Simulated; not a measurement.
# SnO2 (P4_2/mnm): V_O, q = +2, part 2 of 2

One charge state (+2) of a vacancy in SnO2 (P4_2/mnm), run in a cell of 36 host atoms with 1 O taken out.

Plane-wave PAW DFT, r2SCAN; relaxation and single points of a defect supercell at fixed charge in a uniform background.

So far: The starting structure; Relaxation, r2SCAN.

**3. Single point**

Level of this step: plane-wave PAW DFT, r2SCAN; single point of a charged defect supercell on the structure relaxed with r2SCAN; PAW set soft_1.

The relaxed structure is kept and the sampling changed to a 2×2×2 shifted mesh. This run also reports how far each state near the gap is spread.

The sampling is now a 2×2×2 shifted mesh.

The input, qp2.point/input.yaml:

```yaml
crystal:
  checkpoint: "../qp2.relax.run"
  host: checkpoint
total_charge: 2
basis:
  ecutwfc: 500
  xc_grid: 2
hamiltonian:
  xc: r2scan
  pseudopotentials: { kind: paw, paw: { folder: soft_1 } }
kpoints:
  mp_grid: { grid: [2, 2, 2], shift: [0.5, 0.5, 0.5] }
scf:
  occupations: { method: fermi_dirac, width: 0.01 }
  max_iter: 100
output:
  forces: true
  eigenvalues: true
  charged_corrections:
    epsilon: [4.6, 4.6, 4.91]
    static_epsilon: [13.48, 13.48, 10.42]
    defect_position: [0.5, 0.694057, 0.5]
  eigenstates: { localisation: true }
  populations: true
  band_densities: [{ bands: [v1, v1] }, { bands: [c1, c1] }]
  write_density: true
  write_potential: true
  volumetric_format: npy
checkpoint:
  read: "../qp2.relax.run"
  write: "../qp2.point.run"
  compress: false
  write_wavefunctions: false
  write_every: 100000
```

Run with:

```
$ dft run input.yaml --threads 4 --pin off --max-ram 7536MiB --backend cpu --events-out ev --progress --plain --runs-dir out
```

Numbers of over 12 decimals in the logs are rounded to 6 here.

Log:

```text
[...]
crystal.checkpoint: the structure is that of <dir>, a `relax` run, at its step 6: its result, under r2scan at a charge of 2 e; 35 atoms read, 0 with a starting moment; crystal.structure_sha256 for this input is
[...]
Crystal: 35 atoms, lattice volume = 434.708 Å³
Basis set: ecut = 500 eV, 11099 PW (Γ), exchange–correlation on 100×100×144 points (8 copies of the dense FFT grid, shifted against one another)
Bands: 187, of which v1, the nominal top of the filled ones, is band 152 counted from 1 (151 counted from 0)
Symmetry: 1 space group operations
[...]
k-points: 4 of 8 (time reversal used)
[...]
Stability of the state it starts from, as read at its close in the unpolarized treatment: not read negative (Ritz values of 1 − χ₀K, real part plus size of imaginary part, from 1.0 to 1.4, by its mixing steps under no symmetry)
[...]
SCF iter   6: F=-85565.943708 eV  HF=-85565.943708 eV  |F-HF|=1.14e-9  |Δ(HF+E_count)|=   2.21e-9  Δρ=2.14e-6  dr2=1.34e-8  dr2_τ=1.80e-9  ethr=3.29e-11  ⟨swp⟩=9.0  Hψ=4570  notcnv=0
SCF 1 converged in 6 iterations: F = -85565.943708 eV  dr2 = 1.34e-8
[...]
SCF converged after 6 iterations
Free energy (F): -85565.943708 eV
[...]
Internal energy: -85565.943708 eV  (E = F + TS)
E sigma→0 (E₀):  -85565.943708 eV
Fermi energy:    9.852539 eV
[...]
--- Forces (eV/Å), atoms counted from 1 ---
  atom   1  Sn    -0.00043192     0.00370287     0.00091522
  atom   2  Sn    -0.00121456     0.00687217     0.00667305
  [... 11 atoms left out ...]
  atom  14  Sn    -0.00118675    -0.00192845    -0.01081718
  [... 1 atom left out ...]
  atom  16  Sn     0.00363399     0.00805439    -0.00208839
  [... 1 atom left out ...]
  atom  18  O     -0.00768355    -0.00291154     0.00770717
  [... 2 atoms left out ...]
  atom  21  O      0.01677182    -0.01621755    -0.00046737
  atom  22  O     -0.01600015     0.01022371     0.00235204
  atom  23  O     -0.00948951     0.01185317     0.00713398
  [... 3 atoms left out ...]
  atom  27  Sn     0.00880377    -0.00026369     0.00422249
  [... 5 atoms left out ...]
  atom  33  O      0.00487754    -0.01845814     0.00804773
  atom  34  O     -0.01338845     0.01078959    -0.00946634
  atom  35  O     -0.00121449     0.00226161    -0.00394500
  max |Σ_I F_I| component: 4.75e-3 eV/Å
[...]
F Makov-Payne    = n/a  (the rows are of the electrons' constant alone; dft place-levels tells what screens the charge)
[...]
--- Band table (eV) ---
[...]
[... further k-points left out ...]
--- Löwdin populations: 35 sites ---
  site symbol       q [e]
     0     Sn     12.1157
     1     Sn     12.0959
  [... 11 atoms left out ...]
    13     Sn     12.1553
  [... 1 atom left out ...]
    15     Sn     12.1202
  [... 1 atom left out ...]
    17      O      6.8204
  [... 2 atoms left out ...]
    20      O      6.8304
    21      O      6.8304
    22      O      6.8242
  [... 3 atoms left out ...]
    26     Sn     12.1203
  [... 5 atoms left out ...]
    32      O      6.8304
    33      O      6.8304
    34      O      6.8242
  spilling = 0.004824 (of n_electrons = 304.000000)
--- Band densities, each state counted as filled ---
  window                                       electrons  max residual (eV)  cut levels
  bands: [v1, v1]                               2.000000             2.6e-9           0
  bands: [c1, c1]                               2.000000             4.8e-4           0
```

Elapsed: 29 s, on 4 threads of Arm Neoverse V2, shared host; peak memory 2.1 GiB.

The column dr2 measures how far the density is from self-consistency, as an energy; F and HF (Harris–Foulkes) agree once it is small.

Under r2SCAN at a 2×2×2 shifted mesh the largest force component on this structure is 0.02 eV/Å.

From eigenstates.tsv, first k-point; energies on the run's zero. The participation number counts the atoms that a state is spread over, of 35; bands count from 0.

| spin | band | energy (eV) | occupation | participation | largest share on | share |
| --- | --- | --- | --- | --- | --- | --- |
| both | 146 | 8.065 | 2.00 | 15.6 | O7 | 0.16 |
| both | 147 | 8.083 | 2.00 | 9.0 | O9 | 0.23 |
| both | 148 | 8.121 | 2.00 | 10.2 | O11 | 0.23 |
| both | 149 | 8.227 | 2.00 | 8.4 | O10 | 0.20 |
| both | 150 | 8.283 | 2.00 | 11.4 | O17 | 0.22 |
| both | 151 | 8.508 | 2.00 | 14.1 | O28 | 0.11 |
| both | 152 | 11.179 | 0.00 | 17.9 | Sn16 | 0.11 |
| both | 153 | 12.697 | 0.00 | 24.9 | Sn16 | 0.11 |
| both | 154 | 13.055 | 0.00 | 14.0 | Sn14 | 0.16 |
| both | 155 | 13.549 | 0.00 | 19.4 | Sn16 | 0.14 |
| both | 156 | 14.109 | 0.00 | 28.8 | Sn13 | 0.06 |

Under r2SCAN at the first k-point of a 2×2×2 shifted mesh, the highest filled state is spread over 14 of 35 atoms, and the lowest empty one, 2.67 eV above it, is spread over 18 of 35 atoms.

Valence electrons by atom (Löwdin), nearest atoms first, with the excess over far atoms of the same element, which can also hold differences between inequivalent host sites (the log counts sites from 0):

| atom | distance from the centre (Å) | electrons | excess |
| --- | --- | --- | --- |
| Sn16 | 2.25 | 12.120 | 0.011 |
| Sn27 | 2.25 | 12.120 | 0.011 |
| Sn14 | 2.33 | 12.155 | 0.046 |
| O18 | 2.36 | 6.820 | -0.019 |
| O23 | 2.82 | 6.824 | -0.015 |
| O35 | 2.83 | 6.824 | -0.015 |
| O21 | 2.83 | 6.830 | -0.009 |
| O33 | 2.83 | 6.830 | -0.009 |

Smooth density of the highest filled band in the bc plane at fractional x = 0.500, through the centre, with atoms of Sn and O within 0.45 Å of it.

Values in units of 1e-2 Å⁻³, 13 rows by 16 columns, each cell a mean:
```
0.0 0.1 0.0 0.0 0.0 0.0 0.0 0.0 0.0 0.0 0.0 0.0 0.0 0.0 0.1 0.0
0.0 0.0 0.0 0.1 1.0 0.8 0.0 0.0 0.0 0.0 0.5 1.1 0.1 0.0 0.0 0.0
0.0 0.0 0.0 0.0 0.7 0.6 0.1 0.0 0.0 0.0 0.4 1.1 0.1 0.0 0.0 0.0
0.0 0.0 0.0 0.0 0.0 0.0 0.0 0.0 0.0 0.0 0.0 0.0 0.0 0.0 0.0 0.0
0.0 0.0 0.0 0.0 0.0 0.0 0.0 0.0 0.0 0.0 0.0 0.0 0.0 0.0 0.0 0.0
0.0 0.0 0.0 0.0 0.0 0.1 0.1 0.0 0.0 0.0 0.0 0.0 0.0 0.0 0.0 0.0
0.1 0.1 0.0 0.0 0.2 0.5 0.2 0.0 0.0 0.0 0.0 0.0 0.0 0.0 0.0 0.0
0.0 0.0 0.0 0.0 0.0 0.0 0.0 0.0 0.0 0.0 0.0 0.0 0.0 0.0 0.0 0.0
0.0 0.0 0.0 0.0 0.0 0.0 0.0 0.0 0.0 0.0 0.0 0.0 0.0 0.0 0.0 0.0
0.0 0.0 0.0 0.0 0.0 0.0 0.0 0.0 0.0 0.0 0.0 0.0 0.0 0.0 0.0 0.0
0.1 0.0 0.0 0.1 1.3 1.1 0.1 0.0 0.0 0.0 0.7 1.8 0.1 0.0 0.0 0.1
0.0 0.0 0.0 0.0 0.4 0.3 0.0 0.0 0.0 0.0 0.2 0.3 0.0 0.0 0.0 0.0
0.1 0.1 0.1 0.0 0.0 0.0 0.0 0.0 0.0 0.0 0.0 0.0 0.0 0.0 0.1 0.0
```
Columns run along b (6.7 Å), rows up along c (9.6 Å). Atoms in or near the plane, at fractional coordinates: Sn at (0.99, 0.17), Sn at (0.49, 0.00), O at (0.29, 0.16), O at (0.69, 0.17), Sn at (0.04, 0.50), Sn at (0.49, 0.32), O at (0.34, 0.50), Sn at (0.99, 0.83), Sn at (0.49, 0.68), O at (0.29, 0.84), O at (0.69, 0.83).

Smooth density of the lowest empty band in the bc plane at fractional x = 0.500, through the centre, with atoms of Sn and O within 0.45 Å of it.

Ten steps, logarithmic in the rise over the least value, from '0' (0.00 Å⁻³) to '9' (0.23 Å⁻³), each cell a mean:
```
1111111211123222111
2111111222223322222
2221222212123442222
0121355311136642220
1221355311147851221
2221122123323421122
1111112223443221111
1112223320156543211
1222333444577654321
3444322235777665443
4444424644677666654
0234447972567666663
3334436863677666664
4444322335777665554
2333333345677654432
1122233442366543211
1111222222345432111
2211111123432211122
2221233212236641222
0121355311147742220
1221344211124542221
2211122122223332222
1111111222223322211
1111111210023221111
```
Columns run along b (6.7 Å), rows up along c (9.6 Å). Atoms in or near the plane, at fractional coordinates: Sn at (0.99, 0.17), Sn at (0.49, 0.00), O at (0.29, 0.16), O at (0.69, 0.17), Sn at (0.04, 0.50), Sn at (0.49, 0.32), O at (0.34, 0.50), Sn at (0.99, 0.83), Sn at (0.49, 0.68), O at (0.29, 0.84), O at (0.69, 0.83).

Electrostatic potential energy in the bc plane at fractional x = 0.500, through the centre, with atoms of Sn and O within 0.45 Å of it. With pseudopotentials it is smooth inside the atoms' cores, unlike the true potential.

Values in eV, 13 rows by 16 columns, each cell a mean:
```
 -1   5  11  13  11   4 -13  -5  -1 -14   0  10  13  11   6  -1
  4 -14  -1  -3 -20 -20  -3   2   1   1 -17 -20  -6   2 -15   1
  5 -14  -1  -2 -19 -19  -5  -3  -3  -2 -18 -21  -7   1 -15   2
 -2   4  10  12  10   0 -15   4   4 -15   0  10  12  11   6  -1
  7   7  10  11  10   0 -15   2   2 -16  -1   9  12  13  12   9
 -8 -10 -10   5   2  -9  -9  -3  -2   4   8  11  12  10   2 -12
 18  12 -16  -2 -16 -28 -25   1   9  10  11  11  11   8  -6 -14
-10 -10  -3   7   7  -1  -7  -9  -9  -3   7  11  12  11   6  -5
  9  10  11  12   9  -3 -15  13  13 -16  -3   9  13  13  12  10
 -9  -3   8  11   7   0 -13  -6  -6 -13   0   5  11   9  -1  -8
 15 -13  -4  -7 -26 -26  -5   4   4  -1 -24 -27 -13  -1 -15  12
 -6 -12   3   3 -10 -11  -2  -5  -6  -2  -8 -10   2   5 -11  -8
  6   9  12  13  11   2 -16   5  10 -13  -4  10  13  12  10   6
```
Columns run along b (6.7 Å; values clipped at the 3rd and 97th percentile), rows up along c (9.6 Å). Atoms in or near the plane, at fractional coordinates: Sn at (0.99, 0.17), Sn at (0.49, 0.00), O at (0.29, 0.16), O at (0.69, 0.17), Sn at (0.04, 0.50), Sn at (0.49, 0.32), O at (0.34, 0.50), Sn at (0.99, 0.83), Sn at (0.49, 0.68), O at (0.29, 0.84), O at (0.69, 0.83).

From the caveats of place-levels on the r2SCAN run of this state at a 2×2×2 shifted mesh, each cut to its opening words:

- charge +2: it parts from the run at its places by a charge that spreads by about 1.7 Å along one vector (1.2 Å or more is wide), by its potential at epsilon [4.6, 4.6, [...]
- charge +2: its alignment with the host at atomic sites is doubtful: the mean over the far sites moves by +0.0617 eV from their farther parts to their nearer, more than [...]
- charge +2: the far atoms show a dipole or second moment of the defect's charge, for which the correction takes or leaves out 0.34 eV: further moments aren't read, and the [...]
- charge +2: its displacements don't fall off away from the defect: farther atoms stand 0.037 Å off the host's places

**4. What came out**

```
charge                                                                 : +2
total moment                                                           : none, the run has no spin polarisation
energy gained in the first finished relaxation of this state as set up : 2.32 eV, from the randomly displaced start
largest displacement from the ideal sites                              : 0.27 Å
atoms nearest to the centre                                            : Sn 2.25, Sn 2.25, Sn 2.33, O 2.36, O 2.82, O 2.83, O 2.83, O 2.83, O 2.87, O 2.87, O 2.87, O 2.88 Å
highest filled state at the first k-point                              : spread over 14 of 35 atoms
lowest empty state at the first k-point                                : 2.67 eV above it, spread over 18 of 35 atoms
```

In words: At charge +2 the cell relaxes by 2.32 eV from its start (a figure that depends in part on that start) in its first finished relaxation; after the last one (r2SCAN) atoms stand up to 0.27 Å from the ideal sites; at the first k-point the highest filled state is spread over 14 of 35 atoms and the lowest empty one lies 2.67 eV above it. place-levels (r2SCAN) holds charge +2 at 0 μB, and puts (+2/+1) at 1.07 eV above the valence top, with a gap of 1.80 eV. The energy fell by 2.323 eV from the randomly displaced start; against the sites as typed, Sn14 ends farthest off, by 0.27 Å, once the mean shift is taken out. Against a neutral run at the same places, place-levels reads the difference in charge as wide (1.69 Å where it is widest against the cell, wide from 1.17 Å); the carrier so read can be that of either run. Limits: the images are only 6.7 Å apart; r2SCAN makes the gap too small and tends to spread out bound carriers; spin–orbit coupling, which can matter with heavy atoms, is left out.

[Logs are printed without paths, hosts, clocks, repeated set-up lines and the standing remarks that a program may print on its own settings, such as how far it seeks lower states.]

[Hosts, paths, dates, database ids (printed as entryN), source tags and the programs' standing remarks are cut or masked in the printed files.]

[A defect's name tells the site on which it was built; relaxed atoms can leave that site.]

[For some hosts the program warned that the k-mesh of the response run may be too coarse for force constants and the static dielectric constant; such warnings are not shown here.]
